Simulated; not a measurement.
# One crystal, many levels of theory: InAgTe2 (I-42d), part 2 of 2

Aim: the gap of InAgTe2 (I-42d) at several levels of theory on one structure, with the time that each takes.

Density functionals, hybrids and G0W0, plane waves, PAW. Known limits of the many-body steps: finite bands, screening cutoff and k mesh; no spin-orbit coupling in G0W0; d shells not analysed; large ε∞ on the G0W0 mesh.

So far. Step 5 (HSE06 on the 4×4×4 mesh): Over mesh and listed points the gap is 1.278 eV, direct, at k = Γ. HSE06 against PBE: 1.278 − 0.419 = +0.859 eV. The runs also differ in mesh (6×6×6 and 4×4×4), so how much of this comes from the functional alone is not known. Step 6 (PBE0 on the 4×4×4 mesh): Over mesh and listed points the gap is 1.867 eV, direct, at k = Γ. PBE0 against HSE06: 1.867 − 1.278 = +0.589 eV, with the same mesh, files and cutoff, and both edges at the same k points.

In doubt: one-shot GW on d or f shells is unsure (steps 8, 9, 10), so the values of those runs are not to be relied on; masses and optical values from hybrid runs of this build are listed as unsure (steps 9, 10), which bears on the screening that GW takes from such a start; the program warns that the response may not be converged on this k-mesh (in some of the runs), which bears on dielectric and field responses.

## Step 7: DDH-PBE0 on the 4×4×4 mesh

The input asks for a share of exact exchange of one over the crystal's ε∞, which the program works out first.

This step: DFT, dielectric-dependent PBE0 (fraction 1/eps_inf of PBE), plane waves, PAW; PAW set soft_1.

File input.yaml:

```yaml
crystal:
  lattice:
    - [-3.2336, 3.2336, 6.31655]
    - [3.2336, -3.2336, 6.31655]
    - [3.2336, 3.2336, -6.31655]
  atoms:
    - { symbol: In, position: [0.5, 0.5, 0.0] }
    - { symbol: In, position: [0.25, 0.75, 0.5] }
    - { symbol: Ag, position: [0.0, 0.0, 0.0] }
    - { symbol: Ag, position: [0.75, 0.25, 0.5] }
    - { symbol: Te, position: [0.375, 0.3868, 0.5118] }
    - { symbol: Te, position: [0.6132, 0.125, 0.9882] }
    - { symbol: Te, position: [0.875, 0.8632, 0.4882] }
    - { symbol: Te, position: [0.1368, 0.625, 0.0118] }
  host: atoms
kpoints:
  mp_grid: { grid: [4, 4, 4] }
  band_path:
    path:
      - [0.0, 0.0, 0.0]
      - [0.0, 0.0, 0.5]
      - [0.25, 0.25, 0.25]
      - [0.0, 0.5, 0.0]
      - [0.5, 0.5, -0.5]
      - [0.31551681, 0.68448319, -0.31551681]
      - [-0.31551681, 0.31551681, 0.31551681]
      - [-0.13103361, 0.13103361, 0.5]
    npoints: 1
hamiltonian:
  xc:
    exchange: pbe
    correlation: pbe
    exx: { coeff: inverse_dielectric }
  pseudopotentials: { kind: paw, paw: { folder: soft_1 } }
scf:
  occupations: { method: fixed }
  n_extra_bands: 6
output:
  eigenvalues: true
```

Launch:

```console
$ dft run input.yaml --threads 3 --pin off --max-ram 92160MiB --backend cuda --events-out ev --progress --plain --runs-dir out --devices 1 --max-vram 13GiB
```

Numbers of over 12 decimals in the logs are rounded to 6 here.

Output:

```text
[...]
the fraction of exact exchange is that of a crystal of In2Ag2Te4
GPUs: using 1 of 1 available (devices: 1).
[...]
a weight of exact exchange comes from the crystal, and the text's number only plans the run
Solving k-mesh 4×4×4 for the fraction of exact exchange
[...]
Fermi energy:    7.339378 eV
[...]
--- Band table (eV; the first three rows and the last of 13) ---
  k-point 0: bands = [... 60 lower, 5.4495, 7.2435, 7.2435, 7.3394, 8.2781, 10.0136, 10.1880, 11.5103, ... 2 higher]
  k-point 1: bands = [... 60 lower, 5.8570, 6.0342, 6.5920, 7.0660, 9.5118, 10.1557, 10.8841, 11.1335, ... 2 higher]
  k-point 2: bands = [... 60 lower, 6.4472, 6.4472, 6.7860, 6.7860, 9.1470, 9.1470, 10.8842, 10.8842, ... 2 higher]
  k-point 12: bands = [... 60 lower, 5.9925, 5.9925, 6.3627, 6.3627, 9.7893, 9.7893, 10.0634, 10.0634, ... 2 higher]
[key lines of the parts left out:]
Free energy (F): -54309.334076 eV
```

Elapsed: 4.9 min, on 1 × NVIDIA H100 80GB HBM3 (shared by 6 runs) with 3 threads of AMD EPYC 7R13 (Zen 3), shared host; peak memory 18 GiB; 11 min of CPU time.

Numbers from this step:

```yaml
gap: 0.9387 eV
valence_top_at: Γ
conduction_bottom_at: Γ
least_direct_gap: 0.9387 eV
exact_exchange_fraction: 0.09452
```

Over mesh and listed points the gap is 0.939 eV, direct, at k = Γ. DDH-PBE0 against PBE0: 0.939 − 1.867 = −0.928 eV, with the same mesh, files and cutoff, and both edges at the same k points.

## Step 8: G0W0@PBE, 4×4×4 mesh, 993 empty bands, screening to 140 eV, PAW set soft_1 files

G0W0 replaces the xc potential by a self-energy built once from the orbitals of the start. Levels are corrected in the window of bands that the input names, at points of the mesh.

This step: G0W0 on PBE, plane waves, PAW; PAW set soft_1.

File input.yaml:

```yaml
crystal:
  lattice:
    - [-3.2336, 3.2336, 6.31655]
    - [3.2336, -3.2336, 6.31655]
    - [3.2336, 3.2336, -6.31655]
  atoms:
    - { symbol: In, position: [0.5, 0.5, 0.0] }
    - { symbol: In, position: [0.25, 0.75, 0.5] }
    - { symbol: Ag, position: [0.0, 0.0, 0.0] }
    - { symbol: Ag, position: [0.75, 0.25, 0.5] }
    - { symbol: Te, position: [0.375, 0.3868, 0.5118] }
    - { symbol: Te, position: [0.6132, 0.125, 0.9882] }
    - { symbol: Te, position: [0.875, 0.8632, 0.4882] }
    - { symbol: Te, position: [0.1368, 0.625, 0.0118] }
kpoints:
  mp_grid: { grid: [4, 4, 4] }
hamiltonian:
  xc: pbe
  pseudopotentials: { kind: paw, paw: { folder: soft_1 } }
scf:
  occupations: { method: fixed }
gw:
  n_empty_bands: 993
  ecut_chi: 140.0
  qp_bands: [v2, c2]
  qp_kpoints: band_edges
  screening: { model: contour_deformation }
```

Output:

```text
GPUs: using 1 of 1 available (devices: 1).
[...]
GPU FFT provider: cuFFT
GPU libraries: cuBLAS 13.8.2, cuFFT 12.4.0, cuSOLVER 12.3.4
Crystal: 8 atoms, lattice volume = 264.188 Å³
Basis set: ecut = 420 eV, 5149 PW (Γ)
Bands: 77, of which v1, the nominal top of the filled ones, is band 64 counted from 1 (63 counted from 0)
Symmetry: 8 space group operations
[...]
k-points: 13 of 64 (time reversal used)
[...]
11    66      9.5496   -10.3537    -3.6766   -14.0753  0.7326     9.5948     9.5946  root
    12    63      6.7253   -18.9148     2.1777   -16.1838  0.7090     6.1144     6.1720  root ?
    12    64      6.7253   -18.9148     2.1777   -16.1838  0.7090     6.1144     6.1720  root ?
    12    65      9.5827   -10.2355    -3.5568   -13.8127  0.7338     9.6032     9.6031  root
    12    66      9.5827   -10.2355    -3.5568   -13.8127  0.7338     9.6032     9.6031  root
[key lines of the parts left out:]
SCF converged after 9 iterations
Free energy (F): -54299.237822 eV
Fermi energy:    7.648886 eV
```

The job ended after 3.1 min (1 × NVIDIA H100 80GB HBM3 (shared by 6 runs) with 3 threads; peak memory 4.9 GiB).

Numbers from this step:

```
bands summed                                    : 1057
RPA ε∞ on this mesh (eigenvalues)               : 19.94, 19.94, 29.12
plane waves in the screening matrix             : 1009
G0W0 gap over the corrected points              : 0.9129 eV
k of the valence top                            : 0, 0, 0
k of the conduction bottom                      : 0, 0, 0
starting gap on the mesh                        : 0.4179 eV
Z at the valence top                            : 0.7220
Z at the conduction bottom                      : 0.7464
least direct G0W0 gap over the corrected points : 0.9129 eV
```

Over 9 of 13 irreducible mesh points the G0W0 gap is 0.913 eV, direct, at k = Γ. The PBE gap of this run on the mesh is 0.418 eV. The two states that bound the G0W0 gap lie that far apart at the start, so the correction of the gap is 0.913 − 0.418 = +0.495 eV. The program marks 10 of the 36 corrected levels as in doubt (Σc rises), neither edge state among them.

## Step 9: G0W0@HSE06, 4×4×4 mesh, 461 empty bands, screening to 84 eV, PAW set soft_1 files

This step: G0W0 on HSE06, plane waves, PAW; PAW set soft_1.

Edit input.yaml of step 8 so:

```diff
@@ -17,3 +17,3 @@
 hamiltonian:
-  xc: pbe
+  xc: hse06
   pseudopotentials: { kind: paw, paw: { folder: soft_1 } }
@@ -22,4 +22,4 @@
 gw:
-  n_empty_bands: 993
-  ecut_chi: 140.0
+  n_empty_bands: 461
+  ecut_chi: 84
   qp_bands: [v2, c2]
```

Output:

```text
GPUs: using 1 of 1 available (devices: 1).
[...]
GPU FFT provider: cuFFT
GPU libraries: cuBLAS 13.8.2, cuFFT 12.4.0, cuSOLVER 12.3.4
Crystal: 8 atoms, lattice volume = 264.188 Å³
Basis set: ecut = 420 eV, 5149 PW (Γ)
Bands: 77, of which v1, the nominal top of the filled ones, is band 64 counted from 1 (63 counted from 0)
Symmetry: 8 space group operations
[...]
k-points: 13 of 64 (time reversal used)
[...]
1    65      9.5792   -10.3360    -3.3595   -13.9021  0.7951     9.7865     9.7858  root
     1    66     10.1997    -8.6583    -3.4508   -12.2314  0.7972    10.3223    10.3219  root
[...]
12    63      6.1140   -18.1559     1.9018   -16.1481  0.7738     6.0079     6.0082  root
    12    64      6.1140   -18.1559     1.9018   -16.1481  0.7738     6.0079     6.0082  root
    12    65      9.8105    -9.4774    -3.3068   -12.9420  0.7969     9.9686     9.9682  root
    12    66      9.8105    -9.4774    -3.3068   -12.9420  0.7969     9.9686     9.9682  root
[key lines of the parts left out:]
Free energy (F): -54332.163917 eV
Fermi energy:    7.128799 eV
```

Elapsed: 3.1 min, on 1 × NVIDIA H100 80GB HBM3 (shared by 6 runs) with 3 threads; peak memory 3.4 GiB; 4.4 min of CPU time.

This step gave:

- bands summed: 525
- RPA ε∞ on this mesh (eigenvalues): 7.205, 7.205, 7.468
- plane waves in the screening matrix: 445
- G0W0 gap over the corrected points: 1.460 eV
- k of the valence top: 0, 0, 0
- k of the conduction bottom: 0, 0, 0
- starting gap on the mesh: 1.278 eV
- Z at the valence top: 0.7854
- Z at the conduction bottom: 0.8072
- least direct G0W0 gap over the corrected points: 1.460 eV

Over 8 of 13 irreducible mesh points the G0W0 gap is 1.460 eV, direct, at k = Γ. The HSE06 gap of this run on the mesh is 1.278 eV. The two states that bound the G0W0 gap lie that far apart at the start, so the correction of the gap is 1.460 − 1.278 = +0.182 eV. G0W0@HSE06 against G0W0@PBE with 525 bands (a further run, in the table below): 1.460 − 0.949 = +0.511 eV, with the same mesh, files and cutoffs, and both edges at the same k points.

## Step 10: G0W0@PBE0, 4×4×4 mesh, 461 empty bands, screening to 84 eV, PAW set soft_1 files

This step: G0W0 on PBE0, plane waves, PAW; PAW set soft_1.

Edit input.yaml of step 9 so:

```diff
@@ -17,3 +17,3 @@
 hamiltonian:
-  xc: hse06
+  xc: pbe0
   pseudopotentials: { kind: paw, paw: { folder: soft_1 } }
```

Output:

```text
GPUs: using 1 of 1 available (devices: 1).
[...]
GPU FFT provider: cuFFT
GPU libraries: cuBLAS 13.8.2, cuFFT 12.4.0, cuSOLVER 12.3.4
Crystal: 8 atoms, lattice volume = 264.188 Å³
Basis set: ecut = 420 eV, 5149 PW (Γ)
Bands: 77, of which v1, the nominal top of the filled ones, is band 64 counted from 1 (63 counted from 0)
Symmetry: 8 space group operations
[...]
k-points: 13 of 64 (time reversal used)
[...]
1    65      9.8974   -10.2678    -3.2926   -13.5430  0.8131     9.8800     9.8800  root
     1    66     10.5317    -8.5719    -3.3489   -11.8094  0.8151    10.4205    10.4203  root
[...]
12    63      5.7547   -18.1395     1.7944   -16.4797  0.7936     5.8891     5.8894  root
    12    64      5.7547   -18.1395     1.7944   -16.4797  0.7936     5.8891     5.8894  root
    12    65     10.1424    -9.3949    -3.2160   -12.5313  0.8147    10.0628    10.0627  root
    12    66     10.1424    -9.3949    -3.2160   -12.5313  0.8147    10.0628    10.0627  root
[key lines of the parts left out:]
Free energy (F): -54326.153443 eV
Fermi energy:    6.807456 eV
```

Run time: 3.3 min. Hardware: 1 × NVIDIA H100 80GB HBM3 (shared by 6 runs) with 3 threads; peak memory 3.4 GiB.

Numbers from this step:

```yaml
bands_summed: 525
rpa_eps_infinity_on_this_mesh_eigenvalues: 6.090, 6.090, 6.207
plane_waves_in_the_screening_matrix: 445
g0w0_gap_over_the_corrected_points: 1.642 eV
k_of_the_valence_top: 0, 0, 0
k_of_the_conduction_bottom: 0, 0, 0
starting_gap_on_the_mesh: 1.867 eV
z_at_the_valence_top: 0.8037
z_at_the_conduction_bottom: 0.8239
least_direct_g0w0_gap_over_the_corrected_points: 1.642 eV
```

Over 8 of 13 irreducible mesh points the G0W0 gap is 1.642 eV, direct, at k = Γ. The PBE0 gap of this run on the mesh is 1.867 eV. The two states that bound the G0W0 gap lie that far apart at the start, so the correction of the gap is 1.642 − 1.867 = −0.225 eV. G0W0@PBE0 against G0W0@HSE06 with 525 bands: 1.642 − 1.460 = +0.182 eV, with the same mesh, files and cutoffs, and both edges at the same k points. The program's warnings for this run: coarse exchange mesh.

## Step 11: Gap and time by level

Each gap is the least one over the points named; times are wall times on shared hosts, not benchmarks. A G0W0 time includes the run's own self-consistent start. Runs with listed points see these and the mesh alone, so an edge that moves elsewhere is missed. Rows marked * are further runs, not shown as steps, whose inputs differ from the G0W0 step on the same start in the columns given; solver thresholds can differ too. Rows marked ? have an edge level that the program doubts.

| level | mesh | files, cutoff | bands summed, screening | points | gap (eV) | valence top | conduction bottom | least direct gap (eV) | time |
| --- | --- | --- | --- | --- | --- | --- | --- | --- | --- |
| LDA | 6×6×6 | soft_1 PAW, 420 eV | - | mesh and listed points | 0.195 | Γ | Γ | 0.195 | 11 s |
| PBE | 6×6×6 | soft_1 PAW, 420 eV | - | mesh and path | 0.419 | Γ | Γ | 0.419 | 15 s |
| PBE+SOC | 6×6×6 | soft_1 PAW, 420 eV | - | mesh and listed points | 0.224 | Γ | Γ | 0.224 | 18 s |
| HSE06 | 4×4×4 | soft_1 PAW, 420 eV | - | mesh and listed points | 1.278 | Γ | Γ | 1.278 | 67 s |
| PBE0 | 4×4×4 | soft_1 PAW, 420 eV | - | mesh and listed points | 1.867 | Γ | Γ | 1.867 | 61 s |
| DDH-PBE0 | 4×4×4 | soft_1 PAW, 420 eV | - | mesh and listed points | 0.939 | Γ | Γ | 0.939 | 4.9 min |
| G0W0@PBE*? | 4×4×4 | soft_1 PAW, 420 eV | 227, 42 eV | 9 of 13 irreducible mesh points | 0.960 | Γ | Γ | 0.960 | 43 s |
| G0W0@PBE* | 4×4×4 | soft_1 PAW, 420 eV | 525, 84 eV | 9 of 13 irreducible mesh points | 0.949 | Γ | Γ | 0.949 | 72 s |
| G0W0@PBE | 4×4×4 | soft_1 PAW, 420 eV | 1057, 140 eV | 9 of 13 irreducible mesh points | 0.913 | Γ | Γ | 0.913 | 3.1 min |
| G0W0@PBE* | 2×2×2 | soft_1 PAW, 420 eV | 525, 84 eV | all 4 irreducible mesh points | 0.854 | Γ | Γ | 0.854 | 13 s |
| G0W0@HSE06 | 4×4×4 | soft_1 PAW, 420 eV | 525, 84 eV | 8 of 13 irreducible mesh points | 1.460 | Γ | Γ | 1.460 | 3.1 min |
| G0W0@PBE0 | 4×4×4 | soft_1 PAW, 420 eV | 525, 84 eV | 8 of 13 irreducible mesh points | 1.642 | Γ | Γ | 1.642 | 3.3 min |

## Step 12: Results

* LDA, over mesh and listed points: 0.195 eV
* PBE, over mesh and path: 0.419 eV
* PBE+SOC, over mesh and listed points: 0.224 eV
* HSE06, over mesh and listed points: 1.278 eV
* PBE0, over mesh and listed points: 1.867 eV
* DDH-PBE0, over mesh and listed points: 0.939 eV
* G0W0@PBE (1057 bands, 4×4×4), over 9 of 13 irreducible mesh points: 0.913 eV
* G0W0@HSE06, over 8 of 13 irreducible mesh points: 1.460 eV
* G0W0@PBE0, over 8 of 13 irreducible mesh points: 1.642 eV
* known limits: finite bands, screening cutoff and k mesh; no spin-orbit coupling in G0W0; d shells not analysed; large ε∞ on the G0W0 mesh

In words: The rows run from 0.195 eV (LDA) to 1.867 eV (PBE0). They differ in mesh, bands and screening cutoff of G0W0 and the points over which the gap was sought as well as in level, so only pairs that share these are like for like. PBE+SOC against PBE: 0.224 − 0.419 = −0.195 eV, with the same mesh, set of files (read in its fully relativistic form for the spin-orbit run) and cutoff, and both edges at the same k points. The spin-orbit run sees mesh and listed points alone, so its gap is an upper bound: the coupling can move an edge off these points, the more so as this crystal has no centre of inversion, and the change over the zone, its sign included where it is small, is not known. PBE0 against HSE06: 1.867 − 1.278 = +0.589 eV, with the same mesh, files and cutoff, and both edges at the same k points. DDH-PBE0 against PBE0: 0.939 − 1.867 = −0.928 eV, with the same mesh, files and cutoff, and both edges at the same k points. G0W0@HSE06 against G0W0@PBE with 525 bands: 1.460 − 0.949 = +0.511 eV, with the same mesh, files and cutoffs, and both edges at the same k points. G0W0@PBE0 against G0W0@HSE06 with 525 bands: 1.642 − 1.460 = +0.182 eV, with the same mesh, files and cutoffs, and both edges at the same k points. The dielectric-dependent hybrid took 0.095 of exact exchange, against 0.25 in PBE0. G0W0@PBE (1057 bands, 4×4×4) moves the gap of its own start on the mesh by 0.913 − 0.418 = +0.495 eV, between the same two levels. Both edges that PBE shows over mesh and path lie at k points where levels were corrected. Levels at other points were not corrected, so a lower G0W0 gap elsewhere in the zone is not ruled out. G0W0@HSE06 moves the gap of its own start on the mesh by 1.460 − 1.278 = +0.182 eV, between the same two levels. Both edges that HSE06 shows over mesh and listed points lie at k points where levels were corrected. Levels at other points were not corrected, so a lower G0W0 gap elsewhere in the zone is not ruled out. G0W0@PBE0 moves the gap of its own start on the mesh by 1.642 − 1.867 = −0.225 eV, between the same two levels. Both edges that PBE0 shows over mesh and listed points lie at k points where levels were corrected. Levels at other points were not corrected, so a lower G0W0 gap elsewhere in the zone is not ruled out. What spin-orbit coupling does to the G0W0 levels was not computed, so no sum with the G0W0 gap is formed. For G0W0@PBE: from 227 bands and 42 eV to 1057 bands and 140 eV the gap moves by 0.913 − 0.960 = −0.047 eV (rung by rung 0.960, 0.949, 0.913 eV); bands and screening cutoff rise together, so their parts are not told apart. An edge row is in doubt in the run with 227 bands, so no limit is drawn and it is not known. The other G0W0 rows are shown at one basis each (525 bands), so their distance from the limit is not known here. With the 2×2×2 mesh in place of the 4×4×4 mesh and all else as in the G0W0@PBE row with 525 bands, the gap differs by 0.854 − 0.949 = −0.095 eV, and that of the start by 0.407 − 0.418 = −0.011 eV. For G0W0@PBE (1057 bands, 4×4×4): the program marks 10 of the 36 corrected levels as in doubt (Σc rises), neither edge state among them. For G0W0@PBE0: the program's warnings for this run: coarse exchange mesh. The G0W0 runs are scalar-relativistic. One-shot GW is known to converge slowly in bands for compounds with shallow d shells. The cell holds Ag and In; the filling of the d shell and its place against the gap were not analysed here. The largest eigenvalue of the RPA ε∞ is large: 29 in G0W0@PBE (4×4×4, 1057 bands), 29 in G0W0@PBE (4×4×4, 227 bands), 29 in G0W0@PBE (4×4×4, 525 bands) and 174 in G0W0@PBE (2×2×2, 525 bands). A perturbation-theory run of this series on PBE, not shown as a step (6×6×6 (response on 1200 points) mesh, soft_1 PAW), gives 10.4 and 10.5 (stated error 2.4), so a mesh with so large a value overstates the long-range screening, which bears on the G0W0 gap by an amount not known here. G0W0@PBE runs of this series with other atomic data on the same mesh, not shown as steps, give 0.950 eV (hard PAW, 710 eV, 533 bands, screening to 84 eV; the table's row with the same empty bands and screening cutoff has 0.949 eV); where bands and cutoffs differ too, the part of the files is not isolated.

[Paths, hosts, dates, memory and timing lines, banners, echoed tables and standing remarks are left out of the program output.]

[Logs are printed without paths, hosts, clocks, repeated set-up lines and the standing remarks that a program may print on its own settings, such as how far it seeks lower states.]

[Runs of the session that timed out or met a known fault of the program may be left out.]

[Cells called generated may have been cut or substituted from an entry of the Crystallography Open Database or the Materials Project.]

[Hosts, paths, dates, database ids (printed as entryN), source tags and the programs' standing remarks are cut or masked in the printed files.]

[Where an RPA ε∞ is given, it is that of the G0W0 mesh and is not shown converged in it. Names of k-points follow the symmetry that the program found, which can be lower than the space group named. Band edges on a path are those of the sampled points; other points can move an edge, and change direct to indirect where valleys lie close.]

[Hybrid gaps are those of their k-mesh and are not shown converged in it.]
